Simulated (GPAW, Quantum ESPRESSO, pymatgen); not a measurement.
## SnSe2: relaxed cells against the measured structure

A determination of SnSe2 (doi:10.1016/0925-8388(92)90566-r, 1992; from the Crystallography Open Database) has the symmetry P-3m1 by its coordinates and, in the standard setting, a = 3.8110 Å, c = 6.1360 Å; the temperature isn't stated. Of 3 other database entries left by a screen for date, conditions and known doubts (one for each paper, copies merged, outliers from papers on other subjects dropped), 3 agree within 0.3 % on the edges; their volumes differ by -0.3 to +0.1 %. An edge of 3.811 Å at 300 K is reported in arxiv:1803.05430. The calculations give a static lattice, without the thermal and zero-point expansion that the measured cell holds, so a cell somewhat smaller than measured can be the better one. The base settings aren't converged: a higher cutoff moves the PBE volume by -2.9 %. How near does each level of theory come, and at what cost?

Main program and level: Quantum ESPRESSO 7.5; plane-wave DFT, scalar-relativistic, without spin-orbit coupling; levels PBE, PBEsol, LDA, vdW-DF-cx, rev-vdW-DF2 and PBE-D3(BJ), program as each step says.

### 1. The structure

It takes space group P-3m1 (No. 164, trigonal). Conventional cell: a = 3.811 Å, b = 3.811 Å, c = 6.136 Å, α = 90.00°, β = 90.00°, γ = 120.00°. Nearest to Sn lie 6 Se at 2.68 Å. Nearest to Se lie 3 Sn at 2.68 Å. Farther neighbours and most contacts between anions are not listed.

### 2. PBE, the base run (Quantum ESPRESSO, GBRV 1.5 ultrasoft)

The work starts with PBE at the base settings of this series. The cutoff is 544 eV.

Input file pw.in:

```
&control
  calculation = 'vc-relax'
  pseudo_dir = './'
  outdir = './tmp'
  disk_io = 'none'
  tstress = .true.
  tprnfor = .true.
  forc_conv_thr = 3.89e-04
  etot_conv_thr = 1.0e-4
  nstep = 60
/
&system
  ibrav = 0
  nat = 3
  ntyp = 2
  ecutwfc = 40
  ecutrho = 240
  occupations = 'smearing'
  smearing = 'fd'
  degauss = 0.00367
/
&electrons
  conv_thr = 1.5e-08
  mixing_beta = 0.4
  electron_maxstep = 120
/
&ions
/
&cell
  press_conv_thr = 0.15
/
ATOMIC_SPECIES
  Sn 118.710 sn_pbe_v1.4.uspp.F.UPF
  Se 78.971 se_pbe_v1.uspp.F.UPF
CELL_PARAMETERS angstrom
  3.81100000 0.00000000 0.00000000
  -1.90550000 3.30042281 0.00000000
  0.00000000 0.00000000 6.13600000
ATOMIC_POSITIONS crystal
  Sn 0.00000000 0.00000000 0.00000000
  Se 0.33333333 0.66666667 0.24900000
  Se 0.66666667 0.33333333 0.75100000
K_POINTS automatic
  8 8 5 0 0 0
```

The run is started by

```
> OMP_NUM_THREADS=1 mpirun -n 4 pw.x -nk 4 -in pw.in > pw.x.log
```

What it wrote:

```text
Program PWSCF v.7.5 starts

     This program is part of the open-source Quantum ESPRESSO suite
     for quantum simulation of materials; please cite
         "P. Giannozzi et al., J. Phys.:Condens. Matter 21 395502 (2009);
         "P. Giannozzi et al., J. Phys.:Condens. Matter 29 465901 (2017);
         "P. Giannozzi et al., J. Chem. Phys. 152 154105 (2020);
          URL
     in publications or presentations arising from this work. More details at

     Parallel version (MPI & OpenMP), running on       4 processor cores
     Number of MPI processes:                 4
     Threads/MPI process:                     1

     MPI processes distributed on     1 nodes
     2583 MiB available memory on the printing compute node when the environment starts

     Current dimensions of program PWSCF are:
     Max number of different atomic species (ntypx) = 10
     Max number of k-points (npk) =  40000
     Max angular momentum in pseudopotentials (lmaxx) =  4
     Message from routine setup:
     using ibrav=0 with symmetry is DISCOURAGED, use correct ibrav instead

     K-points division:     npool     =       4
     Subspace diagonalization in iterative solution of the eigenvalue problem:
     a serial algorithm will be used

     G-vector sticks info
     --------------------
     sticks:   dense  smooth     PW     G-vecs:    dense   smooth      PW
     Sum         847     583    163                32631    17837    2875

     Using Slab Decomposition

     bravais-lattice index     =            0
     lattice parameter (alat)  =       7.2017  a.u.
     unit-cell volume          =     520.8234 (a.u.)^3
     number of atoms/cell      =            3
     number of atomic types    =            2
     number of electrons       =        26.00
     number of Kohn-Sham states=           17
     kinetic-energy cutoff     =      40.0000  Ry
     charge density cutoff     =     240.0000  Ry
     scf convergence threshold =      1.5E-08
     mixing beta               =       0.4000
     number of iterations used =            8  plain     mixing
     energy convergence thresh.=      1.0E-04
     force convergence thresh. =      3.9E-04
     press convergence thresh. =      1.5E-01
     Exchange-correlation= SLA  PW   PBE  PBE
                           (   1   4   3   4   0   0   0)
     nstep                     =           60

     celldm(1)=   7.201746  celldm(2)=   0.000000  celldm(3)=   0.000000
     celldm(4)=   0.000000  celldm(5)=   0.000000  celldm(6)=   0.000000

     crystal axes: (cart. coord. in units of alat)
               a(1) = (   1.000000   0.000000   0.000000 )
               a(2) = (  -0.500000   0.866025   0.000000 )
               a(3) = (   0.000000   0.000000   1.610076 )

     reciprocal axes: (cart. coord. in units 2 pi/alat)
               b(1) = (  1.000000  0.577350 -0.000000 )
               b(2) = (  0.000000  1.154701  0.000000 )
               b(3) = (  0.000000 -0.000000  0.621089 )

     PseudoPot. # 1 for Sn read from file:
     ./sn_pbe_v1.4.uspp.F.UPF
     Pseudo is Ultrasoft + core correction, Zval = 14.0
     Generated by new atomic code, or converted to UPF format
     Using radial grid of  891 points,  6 beta functions with:
                l(1) =   0
                l(2) =   0
                l(3) =   1
                l(4) =   1
                l(5) =   2
                l(6) =   2
     Q(r) pseudized with  8 coefficients,  rinner =    1.350   1.350   1.350
                                                       1.350   1.350

     PseudoPot. # 2 for Se read from file:
     ./se_pbe_v1.uspp.F.UPF
     Pseudo is Ultrasoft + core correction, Zval =  6.0
     Generated by new atomic code, or converted to UPF format
     Using radial grid of  877 points,  6 beta functions with:
                l(1) =   0
                l(2) =   0
                l(3) =   1
                l(4) =   1
[...]
Q(r) pseudized with  8 coefficients,  rinner =    1.300   1.300   1.300
                                                       1.300   1.300

     atomic species   valence    mass     pseudopotential
     Sn               14.00   118.71000     Sn( 1.00)
     Se                6.00    78.97100     Se( 1.00)

     12 Sym. Ops., with inversion, found

   Cartesian axes

     site n.     atom                  positions (alat units)
         1        Sn     tau(   1) = (   0.0000000   0.0000000   0.0000000  )
         2        Se     tau(   2) = (  -0.0000000   0.5773503   0.4009089  )
         3        Se     tau(   3) = (   0.5000000   0.2886751   1.2091671  )

     number of k points=    40  Fermi-Dirac smearing, width (Ry)=  0.0037
     [... k-point list left out ...]

     Dense  grid:    32631 G-vectors     FFT dimensions: (  36,  36,  60)

     Smooth grid:    17837 G-vectors     FFT dimensions: (  30,  30,  48)

     Estimated max dynamical RAM per process >      58.15 MB

     Estimated total dynamical RAM >     208.71 MB

     Initial potential from superposition of free atoms

     starting charge      24.9998, renormalised to      26.0000
     Starting wfcs are   17 randomized atomic wfcs

     total cpu time spent up to now is        1.0 secs

     per-process dynamical memory:    50.5 Mb

     Self-consistent Calculation

[...]
press convergence thresh. =      1.5E-01
     Exchange-correlation= SLA  PW   PBE  PBE
                           (   1   4   3   4   0   0   0)

     celldm(1)=   7.201746  celldm(2)=   0.000000  celldm(3)=   0.000000
     celldm(4)=   0.000000  celldm(5)=   0.000000  celldm(6)=   0.000000

     crystal axes: (cart. coord. in units of alat)
               a(1) = (   1.017347   0.000000  -0.000000 )
               a(2) = (  -0.508674   0.881049   0.000000 )
               a(3) = (  -0.000000  -0.000000   1.712525 )

     reciprocal axes: (cart. coord. in units 2 pi/alat)
               b(1) = (  0.982948  0.567505  0.000000 )
               b(2) = ( -0.000000  1.135011  0.000000 )
               b(3) = (  0.000000  0.000000  0.583933 )

     PseudoPot. # 1 for Sn read from file:
     ./sn_pbe_v1.4.uspp.F.UPF
     Pseudo is Ultrasoft + core correction, Zval = 14.0
     Generated by new atomic code, or converted to UPF format
     Using radial grid of  891 points,  6 beta functions with:
[...]
Q(r) pseudized with  8 coefficients,  rinner =    1.350   1.350   1.350
                                                       1.350   1.350

     PseudoPot. # 2 for Se read from file:
     ./se_pbe_v1.uspp.F.UPF
     Pseudo is Ultrasoft + core correction, Zval =  6.0
     Generated by new atomic code, or converted to UPF format
     Using radial grid of  877 points,  6 beta functions with:
[...]
l(2) =   0
                l(3) =   1
                l(4) =   1
                l(5) =   2
                l(6) =   2
     Q(r) pseudized with  8 coefficients,  rinner =    1.300   1.300   1.300
                                                       1.300   1.300

     atomic species   valence    mass     pseudopotential
     Sn               14.00   118.71000     Sn( 1.00)
     Se                6.00    78.97100     Se( 1.00)

     12 Sym. Ops., with inversion, found

   Cartesian axes

     site n.     atom                  positions (alat units)
         1        Sn     tau(   1) = (  -0.0000000  -0.0000000   0.0000000  )
         2        Se     tau(   2) = (  -0.0000000   0.5873658   0.4176989  )
         3        Se     tau(   3) = (   0.5086737   0.2936829   1.2948258  )

     number of k points=    40  Fermi-Dirac smearing, width (Ry)=  0.0037
     [... k-point list left out ...]

     Dense  grid:    35953 G-vectors     FFT dimensions: (  40,  40,  64)

     Smooth grid:    19591 G-vectors     FFT dimensions: (  30,  30,  50)

     Estimated max dynamical RAM per process >      65.21 MB

     Estimated total dynamical RAM >     234.49 MB

     Initial potential from superposition of free atoms

     starting charge      24.9998, renormalised to      26.0000
     Starting wfcs are   17 randomized atomic wfcs

[...]
per-process dynamical memory:    59.3 Mb

     Self-consistent Calculation

[...]
c_bands:  1 eigenvalues not converged
     c_bands:  1 eigenvalues not converged
     c_bands:  1 eigenvalues not converged
     c_bands:  1 eigenvalues not converged
[...]
total energy              =    -246.51746307 Ry
[...]
iteration #  8     ecut=    40.00 Ry     beta= 0.40
     Davidson diagonalization with overlap
     ethr =  1.12E-09,  avg # of iterations =  6.5

     total cpu time spent up to now is       98.4 secs

     total energy              =    -246.51746342 Ry
     estimated scf accuracy    <       0.00000004 Ry

     iteration #  9     ecut=    40.00 Ry     beta= 0.40
     Davidson diagonalization with overlap
     ethr =  1.41E-10,  avg # of iterations =  5.5

     total cpu time spent up to now is       99.5 secs

     total energy              =    -246.51746345 Ry
     estimated scf accuracy    <       0.00000001 Ry

     iteration # 10     ecut=    40.00 Ry     beta= 0.40
     Davidson diagonalization with overlap
     ethr =  4.16E-11,  avg # of iterations =  2.9

     total cpu time spent up to now is      100.3 secs

     total energy              =    -246.51746346 Ry
     estimated scf accuracy    <          1.6E-10 Ry

     iteration # 11     ecut=    40.00 Ry     beta= 0.40
     Davidson diagonalization with overlap
     ethr =  6.13E-13,  avg # of iterations = 10.8

     total cpu time spent up to now is      102.5 secs

     total energy              =    -246.51746346 Ry
     estimated scf accuracy    <          1.7E-10 Ry

     iteration # 12     ecut=    40.00 Ry     beta= 0.40
     Davidson diagonalization with overlap
     ethr =  6.13E-13,  avg # of iterations =  2.2

     total cpu time spent up to now is      103.2 secs

     End of self-consistent calculation
     [... eigenvalues left out ...]
     the Fermi energy is     5.7641 ev

!    total energy              =    -246.51746346 Ry
     estimated scf accuracy    <          5.7E-12 Ry
     smearing contrib. (-TS)   =      -0.00000517 Ry
     internal energy E=F+TS    =    -246.51745828 Ry

     The total energy is F=E-TS. E is the sum of the following terms:
     one-electron contribution =    -104.13434562 Ry
     hartree contribution      =      66.05203618 Ry
     xc contribution           =    -102.41295341 Ry
     ewald contribution        =    -106.02219544 Ry

     convergence has been achieved in  12 iterations

     Forces acting on atoms (cartesian axes, Ry/au):

     atom    1 type  1   force =     0.00000000    0.00000000    0.00000000
     atom    2 type  2   force =    -0.00000000   -0.00000000   -0.00007941
     atom    3 type  2   force =     0.00000000    0.00000000    0.00007941

     Total force =     0.000112     Total SCF correction =     0.000004

     Computing stress (Cartesian axis) and pressure

          total   stress  (Ry/bohr**3)                   (kbar)     P=        1.54
   0.00000446  -0.00000000   0.00000000            0.66       -0.00        0.00
  -0.00000000   0.00000446   0.00000000           -0.00        0.66        0.00
  -0.00000000  -0.00000000   0.00002239           -0.00       -0.00        3.29

     Message from routine punch:
     Nothing written, as per user request (disk_io='none')

     [... timings left out ...]
=------------------------------------------------------------------------------=
   JOB DONE.
=------------------------------------------------------------------------------=
```

The job ended after 1.7 min (4 MPI ranks of Arm Neoverse V1, shared host; peak memory 0.44 GiB; 7 min of CPU time).

Step by step:

| step | energy less that of the first step (eV) | largest force (eV/Å) | volume (Å³) |
| --- | --- | --- | --- |
| 1 | 0.0000 | 0.7982 | 77.18 |
| 2 | -0.0765 | 0.3432 | 79.40 |
| 3 | -0.1033 | 0.0394 | 81.62 |
| 4 | -0.1041 | 0.0817 | 82.02 |
| 5 | -0.1048 | 0.0970 | 82.35 |
| 6 | -0.1059 | 0.0997 | 82.78 |
| 7 | -0.1074 | 0.0871 | 83.37 |
| 8 | -0.1092 | 0.0512 | 84.13 |
| 9 | -0.1106 | 0.0078 | 84.90 |
| 10 | -0.1113 | 0.0324 | 85.05 |
| 11 | -0.1122 | 0.0522 | 85.00 |
| 12 | -0.1126 | 0.0357 | 84.86 |
| 13 | -0.1127 | 0.0111 | 84.86 |
| 14 | -0.1127 | 0.0010 | 84.91 |
| 15 | -0.1127 | 0.0006 | 84.96 |
| 16 | -0.1177 | 0.0020 | 84.96 |

```csv
"conventional cell, symmetrised",before,after,change
a (Å),3.811,3.877,+1.7 %
b (Å),3.811,3.877,+1.7 %
c (Å),6.136,6.526,+6.4 %
volume (Å³/atom),25.73,28.32,+10.1 %
```

The atoms that moved most (Å, as changes of fractional coordinates times the final cell):

```csv
atom,dx,dy,dz,length
Se2,0.000,0.000,-0.033,0.033
Se3,0.000,0.000,0.033,0.033
```

The relaxed structure:

```xyz
3
Lattice="3.8771 0.0000 0.0000 -1.9386 3.3577 0.0000 0.0000 0.0000 6.5264" Properties=species:S:1:pos:R:3 pbc="T T T"
Sn    0.0000    0.0000    0.0000
Se    0.0000    2.2385    1.5919
Se    1.9386    1.1192    4.9346
```

Quantum ESPRESSO ends a cell relaxation with one calculation on a basis chosen anew, whose energy isn't comparable with those of the walk. The program keeps the symmetry of the start, so no distortion to lower symmetry was tested.

Conventional cell: a = 3.8771 Å (+1.73 %), c = 6.5264 Å (+6.36 %); volume 28.321 Å³ an atom.

PBE: volume error +10.1 %.

### 3. PBEsol

PBEsol was built with lattice constants of solids in mind.

Changes to pw.in since step 2:

```diff
@@ -32,4 +32,4 @@
 ATOMIC_SPECIES
-  Sn 118.710 sn_pbe_v1.4.uspp.F.UPF
-  Se 78.971 se_pbe_v1.uspp.F.UPF
+  Sn 118.710 sn_pbesol_v1.4.uspp.F.UPF
+  Se 78.971 se_pbesol_v1.uspp.F.UPF
 CELL_PARAMETERS angstrom
```

What it wrote:

```text
[banner, memory and clock lines left out]
Program PWSCF v.7.5 starts

          URL

     Message from routine setup:
     using ibrav=0 with symmetry is DISCOURAGED, use correct ibrav instead

     G-vector sticks info

     bravais-lattice index     =            0
     lattice parameter (alat)  =       7.2017  a.u.
     unit-cell volume          =     520.8234 (a.u.)^3
     number of atoms/cell      =            3
[...]
Total force =     0.000072     Total SCF correction =     0.000006

     Computing stress (Cartesian axis) and pressure

          total   stress  (Ry/bohr**3)                   (kbar)     P=       -0.21
[...]
-0.00000000  -0.00000159  -0.00000000           -0.00       -0.23       -0.00
  -0.00000000  -0.00000000  -0.00000103           -0.00       -0.00       -0.15

     Message from routine punch:
     Nothing written, as per user request (disk_io='none')

     [... timings left out ...]
[key lines of the parts left out:]
!    total energy              =    -245.59181772 Ry
the Fermi energy is     6.8342 ev
convergence has been achieved in  10 iterations
```

The job ended after 1.9 min (4 MPI ranks; peak memory 0.41 GiB; 7.5 min of CPU time).

Conventional cell: a = 3.8194 Å (+0.22 %), c = 6.1272 Å (-0.14 %); volume 25.802 Å³ an atom.

PBEsol: volume error +0.3 %, against +10.1 % for PBE; the edges move by 6.12 % at most.

### 4. LDA

The local density approximation comes next; it usually gives cells that are too small.

Changes to pw.in since step 3:

```diff
@@ -32,4 +32,4 @@
 ATOMIC_SPECIES
-  Sn 118.710 sn_pbesol_v1.4.uspp.F.UPF
-  Se 78.971 se_pbesol_v1.uspp.F.UPF
+  Sn 118.710 sn_lda_v1.4.uspp.F.UPF
+  Se 78.971 se_lda_v1.uspp.F.UPF
 CELL_PARAMETERS angstrom
```

What it wrote:

```text
[banner, memory and clock lines left out]
Program PWSCF v.7.5 starts

          URL

     Message from routine setup:
     using ibrav=0 with symmetry is DISCOURAGED, use correct ibrav instead

     G-vector sticks info

     bravais-lattice index     =            0
     lattice parameter (alat)  =       7.2017  a.u.
     unit-cell volume          =     520.8234 (a.u.)^3
     number of atoms/cell      =            3
[...]
Total force =     0.000098     Total SCF correction =     0.000002

     Computing stress (Cartesian axis) and pressure

          total   stress  (Ry/bohr**3)                   (kbar)     P=        1.74
[...]
0.00000000   0.00000655   0.00000000            0.00        0.96        0.00
  -0.00000000  -0.00000000   0.00002230           -0.00       -0.00        3.28

     Message from routine punch:
     Nothing written, as per user request (disk_io='none')

     [... timings left out ...]
[key lines of the parts left out:]
!    total energy              =    -245.34059511 Ry
the Fermi energy is     7.5930 ev
convergence has been achieved in  10 iterations
```

Elapsed: 1.7 min, on 4 MPI ranks; peak memory 0.41 GiB.

Conventional cell: a = 3.8089 Å (-0.06 %), c = 5.7946 Å (-5.56 %); volume 24.268 Å³ an atom.

LDA: volume error -5.7 %, against +10.1 % for PBE; the edges move by 11.21 % at most.

### 5. vdW-DF-cx

vdW-DF-cx is a nonlocal functional that holds dispersion in the density itself; it runs on the PBE potentials.

Changes to pw.in since step 4:

```diff
@@ -20,2 +20,3 @@
   degauss = 0.00367
+  input_dft = 'vdw-df-cx'
 /
@@ -32,4 +33,4 @@
 ATOMIC_SPECIES
-  Sn 118.710 sn_lda_v1.4.uspp.F.UPF
-  Se 78.971 se_lda_v1.uspp.F.UPF
+  Sn 118.710 sn_pbe_v1.4.uspp.F.UPF
+  Se 78.971 se_pbe_v1.uspp.F.UPF
 CELL_PARAMETERS angstrom
```

What it wrote:

```text
[banner, memory and clock lines left out]
Program PWSCF v.7.5 starts

          URL

     IMPORTANT: XC functional enforced from input :
     Exchange-correlation= VDW-DF-CX
                           (   1   4  27   0   1   0   0)
     Any further DFT definition will be discarded
     Please, verify this is what you really want

     Message from routine setup:
     using ibrav=0 with symmetry is DISCOURAGED, use correct ibrav instead

[...]
-0.00000000  -0.00000000   0.00000170           -0.00       -0.00        0.25

     Message from routine punch:
     Nothing written, as per user request (disk_io='none')

     [... timings left out ...]
Note: The following floating-point exceptions are signalling: IEEE_UNDERFLOW_FLAG
Note: The following floating-point exceptions are signalling: IEEE_UNDERFLOW_FLAG
Note: The following floating-point exceptions are signalling: IEEE_UNDERFLOW_FLAG
Note: The following floating-point exceptions are signalling: IEEE_UNDERFLOW_FLAG
[key lines of the parts left out:]
!    total energy              =    -245.85178357 Ry
the Fermi energy is     6.9208 ev
convergence has been achieved in  10 iterations
```

Elapsed: 2.5 min, on 4 MPI ranks; peak memory 0.54 GiB; 9.9 min of CPU time.

Conventional cell: a = 3.8343 Å (+0.61 %), c = 6.0572 Å (-1.29 %); volume 25.707 Å³ an atom.

vdW-DF-cx: volume error -0.1 %, against +10.1 % for PBE; the edges move by 7.19 % at most.

(Part 1 of 2 ends here.)

[Logs are printed without paths, hosts, clocks, repeated set-up lines and the standing remarks that a program may print on its own settings, such as how far it seeks lower states.]

[Hosts, paths, dates, database ids (printed as entryN), source tags and the programs' standing remarks are cut or masked in the printed files.]

[Quantum ESPRESSO's closing line is left out.]
